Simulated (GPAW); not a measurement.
## VRu: what the settings do to the optical spectrum

How far do the settings move the optical read-outs of VRu?

Program: GPAW 26.7.0. Level of theory: DFT, PBE, plane-wave PAW (GPAW data sets), scalar-relativistic, RPA, optical limit. Results are calculated unless marked as measured.

### 1. The starting structure

It takes space group P4/mmm (No. 123, tetragonal). Conventional cell: a = 2.944 Å, b = 2.944 Å, c = 3.126 Å, α = 90.00°, β = 90.00°, γ = 90.00°. Nearest to Ru lie 8 V at 2.60 Å. Nearest to V lie 8 Ru at 2.60 Å. Farther neighbours are not listed.

### 2. Ground state

The self-consistent density comes first; it also tells whether there is a gap, which decides the occupations and the need for a Drude term.

This step: DFT, PBE, plane-wave PAW (GPAW data sets), scalar-relativistic, ground state (GPAW 26.7.0).

File gs.py:

```python
from ase import Atoms
from ase.dft.bandgap import bandgap
from gpaw import GPAW, PW, FermiDirac

atoms = Atoms(['Ru', 'V'],
              cell=[[2.944000000000, 0.000000000000, 0.000000000000],
                    [0.000000000000, 2.944000000000, 0.000000000000],
                    [0.000000000000, 0.000000000000, 3.126000000000]],
              scaled_positions=[[0.000000000000, 0.000000000000, 0.000000000000],
                                [0.500000000000, 0.500000000000, 0.500000000000]],
              pbc=[True, True, True])
atoms.set_initial_magnetic_moments([1.0, 2.0])
atoms.calc = GPAW(mode=PW(450), xc='PBE', kpts={'size': (8, 8, 7), 'gamma': True},
                  occupations=FermiDirac(0.05), maxiter=150, txt='gs.txt')
print('energy (eV)', atoms.get_potential_energy())
print('Fermi level (eV)', atoms.calc.get_fermi_level())
print('valence electrons', atoms.calc.get_number_of_electrons())
print('gap (eV)', bandgap(atoms.calc, output=None)[0])
print('direct gap (eV)', bandgap(atoms.calc, direct=True, output=None)[0])
print('moments', atoms.get_magnetic_moments().round(3).tolist())
atoms.calc.write('gs.gpw')
```

Started as:

```
> OMP_NUM_THREADS=1 python gs.py
```

Numbers of over 12 decimals in the logs are rounded to 6 here.

Log:

```text
__  _  _
 | _ |_)|_||  |
 |__||  | ||/\| - 26.7.0

Versions:
  Python: 3.12.14
  ASE:    3.29.0
  Numpy:  2.5.5
  Scipy:  1.18.1
  Libxc:  7.0.0

Input parameters:
  mode=PW(ecut=450.000000),
  kpts=MonkhorstPack(size=(8, 8, 7), gamma=True),
  maxiter=150,
  occupations=Occupations(name='fermi-dirac', width=0.05, fixmagmom=False),
  xc=XC(name='PBE')

Diagonalizing LCAO Hamiltonian
Converting LCAO to pw mode
[...]
|         21 |        22.000 |     0.000 |        22.096 |     0.000 |
|        ... |               |           |               |           |
|         23 |        30.169 |     0.000 |        30.305 |     0.000 |

No gap
No difference between direct/indirect transitions

--- standard output ---
energy (eV) -18.350335
Fermi level (eV) 12.067790
valence electrons 29.0
gap (eV) 0.0
direct gap (eV) 0.0
moments [0.005, 0.332]
[key lines of the parts left out:]
Converged in 15 steps
Free energy:     -18.364173
dipole moment: (-10.292856, -10.292856, -10.929167)  # |e|*Ang
```

Elapsed: 48 s, on 1 thread of Arm Neoverse V1, shared host; peak memory 0.16 GiB.

Read-outs, printed or worked out from the files:

```
energy       : -18.35 eV
Fermi energy : 12.07 eV
electrons    : 29
site moments : 0.005, 0.332 μB
```

There are states at the Fermi level within the smearing, so the occupations stay smeared and the carriers get a Drude term.

### 3. Bands for the response

The response needs many more empty bands than the density does.

This step: DFT, PBE, plane-wave PAW (GPAW data sets), scalar-relativistic, bands at fixed density (GPAW 26.7.0).

File nscf.py:

```python
from ase.dft.bandgap import bandgap
from gpaw import GPAW, FermiDirac

calc = GPAW('gs.gpw').fixed_density(kpts={'size': (14, 14, 14), 'gamma': True}, nbands=37, convergence={'bands': 31},
                                    occupations=FermiDirac(0.05), txt='nscf.txt')
print('gap (eV)', bandgap(calc, output=None)[0])
print('direct gap (eV)', bandgap(calc, direct=True, output=None)[0])
print('top band over the Fermi level (eV)', min(calc.get_eigenvalues(kpt=k)[30] for k in range(len(calc.get_ibz_k_points()))) - calc.get_fermi_level())
calc.write('full.gpw', mode='all')
```

Started as:

```
> OMP_NUM_THREADS=1 python nscf.py
```

Log:

```text
Diagonalizing LCAO Hamiltonian
Converting LCAO to pw mode
convergence criteria:
- Maximum integral of absolute [eigenst]ate change: 4e-08 eV^2 / valence electron
maximum number of iterations: 150

SCF iterations
|iter     |      energy | eigst |  dens |  magmom |
|iter:   1||             | +2.61 |       |  +0.3792|
|iter:   2||             | +0.75 |       |  +0.3792|
|iter:   3||             | -0.64 |       |  +0.3792|
[...]
|iter:   8||             | -6.06 |       |  +0.3792|
|iter:   9||             | -7.01 |       |  +0.3792|
|iter:  10||             | -7.83c|       |  +0.3792|
SCF steps: 10
  __  _  _
 | _ |_)|_||  |
 |__||  | ||/\| - 26.7.0

Versions:
  Python: 3.12.14
  ASE:    3.29.0
  Numpy:  2.5.5
  Scipy:  1.18.1
  Libxc:  7.0.0

Input parameters:
  mode=PW(ecut=450.000000),
  convergence={'bands': 31},
  gpts=array([15, 15, 16]),
  kpts=MonkhorstPack(size=(14, 14, 14), gamma=True),
  maxiter=150,
  nbands=37,
  occupations=Occupations(name='fermi-dirac', width=0.05, fixmagmom=False),
  parallel={},
  xc=XC(name='PBE')

--- standard output ---
gap (eV) 0.0
direct gap (eV) 0.0
top band over the Fermi level (eV) 26.045859
```

Elapsed: 3.1 min, on 1 thread; peak memory 0.4 GiB.

### 4. Dielectric function, RPA

Local fields let the induced charge screen the field inside the cell, which as a rule lowers ε, most along directions where the density is uneven.

This step: DFT, PBE, plane-wave PAW (GPAW data sets), scalar-relativistic, RPA, optical limit (GPAW 26.7.0).

File df.py:

```python
from gpaw.response.df import DielectricFunction

df = DielectricFunction('full.gpw', frequencies={'type': 'nonlinear', 'domega0': 0.03, 'omega2': 8},
                        ecut=50,
                        eta=0.1,
                        nbands=31,
                        rate=0.1,
                        txt='df.txt')
for direction in ['x', 'z']:
    df.get_dielectric_function(xc='RPA', direction=direction, filename=f'df_{direction}.csv')
```

Started as:

```
> OMP_NUM_THREADS=1 python df.py
```

Log:

```text
Using integrator: PointIntegrator
NonLinearFrequencyDescriptor(from 0.000 to 105.287 eV, 545 points)
Nonperiodic BCs:  [False False False]
Using integrator: PointIntegrator
NonLinearFrequencyDescriptor(from 0.000 to 105.287 eV, 545 points)
Nonperiodic BCs:  [False False False]
Using integrator: PointIntegrator

Calculating chi0 body with:
    Ground state adapter containing:
    Number of spins: 2
    Number of kpoints: 2744
    Number of irreducible kpoints: 288
    Number of completely occupied states: 12
    Number of partially occupied states: 18

[...]
Integral kind: spectral function wings

Calculating drude chi0 with:
    Number of frequency points:545
    Plasma frequency decay rate: 0.1 eV

    Ground state adapter containing:
    Number of spins: 2
    Number of kpoints: 2744
    Number of irreducible kpoints: 288
    Number of completely occupied states: 12
    Number of partially occupied states: 18

Symmetries of q_c:
    Direct symmetries (Uq -> q): 16
    Indirect symmetries (TUq -> q): 0
In total 16 allowed symmetries.

288 groups of equivalent kpoints. 89.504373% reduction.

Integral kind: intraband
Plasma frequency:
[[5.24+0.j 0.  +0.j 0.  +0.j]
 [0.  +0.j 5.24+0.j 0.  +0.j]
 [0.  +0.j 0.  +0.j 4.99-0.j]]
```

Wall time 47 s (1 thread); peak memory 0.28 GiB.

The Im ε has structure finer than the step of the table below, so its rows give means over 0.5 eV, whole bins alone (the curve runs from 0.305 to 15.0 eV). Peaks (eV: height): E ∥ x 1.84: 39.2; E ∥ z 1.84: 41.4.

Sum at mesh points, not converged in k. Im ε against photon energy; means over each step:

```tsv
photon energy (eV)	E ∥ x	E ∥ z
1.0	35.1	32.1
1.5	33.8	34.7
2.0	35.3	40.0
2.5	29.7	33.2
3.0	26.5	27.2
3.5	20.5	21.3
4.0	14.6	14.3
4.5	12.6	12.5
5.0	8.01	9.03
5.5	6.79	6.83
6.0	4.95	4.82
6.5	3.93	4.15
7.0	3.25	3.02
7.5	2.26	2.27
8.0	1.50	1.59
8.5	1.53	1.15
9.0	1.09	1.19
9.5	0.966	1.20
10.0	1.21	1.08
10.5	1.44	1.42
11.0	1.40	1.58
11.5	1.73	1.88
12.0	1.82	1.40
12.5	1.82	1.63
13.0	1.94	1.70
13.5	1.79	1.65
14.0	1.87	1.78
14.5	1.78	1.86
```

### 5. Fewer bands

Transitions reach only as high as the empty bands summed, and the bands left out also lower the static response.

df.py, as its differences from that of step 4:

```diff
@@ -5,6 +5,6 @@
                         eta=0.1,
-                        nbands=31,
+                        nbands=20,
                         rate=0.1,
                         txt='df.txt')
-for direction in ['x', 'z']:
+for direction in ['x']:
     df.get_dielectric_function(xc='RPA', direction=direction, filename=f'df_{direction}.csv')
```

Started as:

```
> OMP_NUM_THREADS=1 python df.py
```

Log:

```text
Using integrator: PointIntegrator
NonLinearFrequencyDescriptor(from 0.000 to 82.780 eV, 523 points)
Nonperiodic BCs:  [False False False]
Using integrator: PointIntegrator
NonLinearFrequencyDescriptor(from 0.000 to 82.780 eV, 523 points)
Nonperiodic BCs:  [False False False]
Using integrator: PointIntegrator

Calculating chi0 body with:
    Ground state adapter containing:
    Number of spins: 2
    Number of kpoints: 2744
    Number of irreducible kpoints: 288
    Number of completely occupied states: 12
    Number of partially occupied states: 18

[...]
Integral kind: spectral function wings

Calculating drude chi0 with:
    Number of frequency points:523
    Plasma frequency decay rate: 0.1 eV

    Ground state adapter containing:
    Number of spins: 2
    Number of kpoints: 2744
    Number of irreducible kpoints: 288
    Number of completely occupied states: 12
    Number of partially occupied states: 18

Symmetries of q_c:
    Direct symmetries (Uq -> q): 16
    Indirect symmetries (TUq -> q): 0
In total 16 allowed symmetries.

288 groups of equivalent kpoints. 89.504373% reduction.

Integral kind: intraband
Plasma frequency:
[[5.24+0.j 0.  +0.j 0.  +0.j]
 [0.  +0.j 5.24+0.j 0.  +0.j]
 [0.  +0.j 0.  +0.j 4.99-0.j]]
```

The job ended after 31 s (1 thread; peak memory 0.28 GiB).

The runs together. The Im ε by photon energy; read off at these points:

```tsv
photon energy (eV)	base run	fewer bands
0.50	80.0	80.0
1.00	33.8	33.8
1.50	34.3	34.2
1.84	39.2	39.2
2.00	36.1	36.1
2.50	29.2	29.1
3.00	26.8	26.7
3.50	20.8	20.8
4.00	14.2	14.3
4.50	13.0	13.2
5.00	7.65	7.79
5.50	6.95	7.06
6.00	4.88	4.92
6.50	3.90	3.94
7.00	3.16	3.18
7.50	2.29	2.32
8.00	1.44	1.46
8.50	1.59	1.60
9.00	1.08	0.991
9.50	0.975	0.701
10.00	1.28	0.760
10.50	1.47	0.524
11.00	1.40	0.294
11.50	1.74	0.168
12.00	1.83	0.232
12.50	1.82	0.120
13.00	2.02	-
13.50	1.77	-
14.00	1.91	-
14.50	1.76	-
```

The Im ε (base run) has a distinct peak at 1.84 eV. 

### 6. Another setting tried

In this try the input is made faulty on purpose, to show what that does.

df.py, as its differences from that of step 5:

```diff
@@ -5,3 +5,3 @@
                         eta=0.1,
-                        nbands=20,
+                        nbands=16,
                         rate=0.1,
```

Started as:

```
> OMP_NUM_THREADS=1 python df.py
```

Log:

```text
Using integrator: PointIntegrator
NonLinearFrequencyDescriptor(from 0.000 to 75.033 eV, 513 points)
Nonperiodic BCs:  [False False False]
Using integrator: PointIntegrator
NonLinearFrequencyDescriptor(from 0.000 to 75.033 eV, 513 points)
Nonperiodic BCs:  [False False False]
Using integrator: PointIntegrator

Calculating chi0 body with:
    Ground state adapter containing:
    Number of spins: 2
    Number of kpoints: 2744
    Number of irreducible kpoints: 288
    Number of completely occupied states: 12
    Number of partially occupied states: 18

    Linear response parametrization:
    q_c: [0.0, 0.0, 0.0]
    Number of frequency points: 513
    Planewave cutoff: 50.0
    Number of bands: 16
    Number of planewaves: 19
    Broadening (eta): 0.1

Integrating chi0 body.

Symmetries of q_c:
    Direct symmetries (Uq -> q): 16
    Indirect symmetries (TUq -> q): 0
In total 16 allowed symmetries.

288 groups of equivalent kpoints. 89.504373% reduction.

Integral kind: spectral function

Calculating chi0 optical extensions with:
    Ground state adapter containing:
    Number of spins: 2
    Number of kpoints: 2744
    Number of irreducible kpoints: 288
    Number of completely occupied states: 12
    Number of partially occupied states: 18

    Linear response parametrization:
    Number of frequency points: 513
    Planewave cutoff: 50.0
    Number of bands: 16
    Number of planewaves: 19
    Broadening (eta): 0.1
Integrating chi0 head and wings.

Symmetries of q_c:
    Direct symmetries (Uq -> q): 16
    Indirect symmetries (TUq -> q): 0
In total 16 allowed symmetries.

288 groups of equivalent kpoints. 89.504373% reduction.

Integral kind: spectral function wings

Calculating drude chi0 with:
    Number of frequency points:513
    Plasma frequency decay rate: 0.1 eV

    Ground state adapter containing:
    Number of spins: 2
    Number of kpoints: 2744
    Number of irreducible kpoints: 288
    Number of completely occupied states: 12
    Number of partially occupied states: 18

Symmetries of q_c:
    Direct symmetries (Uq -> q): 16
    Indirect symmetries (TUq -> q): 0
In total 16 allowed symmetries.

288 groups of equivalent kpoints. 89.504373% reduction.

Integral kind: intraband
Plasma frequency:
[[5.24+0.j 0.  +0.j 0.  +0.j]
 [0.  +0.j 5.24+0.j 0.  +0.j]
 [0.  +0.j 0.  +0.j 4.99-0.j]]
```

Run time: 26 s. Hardware: 1 thread; peak memory 0.28 GiB.

The run finished. A setting was moved off its sound value on purpose, so it serves as a test and not as the result.

The fault put into the input: too few bands in the response.

The base run's input doesn't have this fault.

The Im ε has structure finer than the step of the table below, so its rows give means over 0.5 eV, whole bins alone (the curve runs from 0.305 to 15.0 eV). Peaks (eV: height): sound run 1.84: 39.2; this run 1.80: 23.4.

The runs together. The Im ε by photon energy; means over each step:

```tsv
photon energy (eV)	sound run	this run
1.0	35.1	22.8
1.5	33.8	21.0
2.0	35.3	20.2
2.5	29.7	13.8
3.0	26.5	8.07
3.5	20.5	5.42
4.0	14.6	4.34
4.5	12.6	4.14
5.0	8.01	2.45
5.5	6.79	1.20
6.0	4.95	0.615
6.5	3.93	0.351
7.0	3.25	0.160
7.5	2.26	0.104
8.0	1.50	0.0745
8.5	1.53	0.0493
9.0	1.09	0.0367
9.5	0.966	0.0299
10.0	1.21	0.0249
10.5	1.44	0.0211
11.0	1.40	0.0180
11.5	1.73	0.0156
12.0	1.82	0.0135
12.5	1.82	0.0119
13.0	1.94	0.0105
13.5	1.79	0.00929
14.0	1.87	0.00829
14.5	1.78	0.00743
```

[end of part 1 of 2]

[Machine, clock and banner lines and Python warnings are left out of the logs.]

[Logs are printed without paths, hosts, clocks, repeated set-up lines and the standing remarks that a program may print on its own settings, such as how far it seeks lower states.]

[Hosts, paths, dates, database ids (printed as entryN), source tags and the programs' standing remarks are cut or masked in the printed files.]
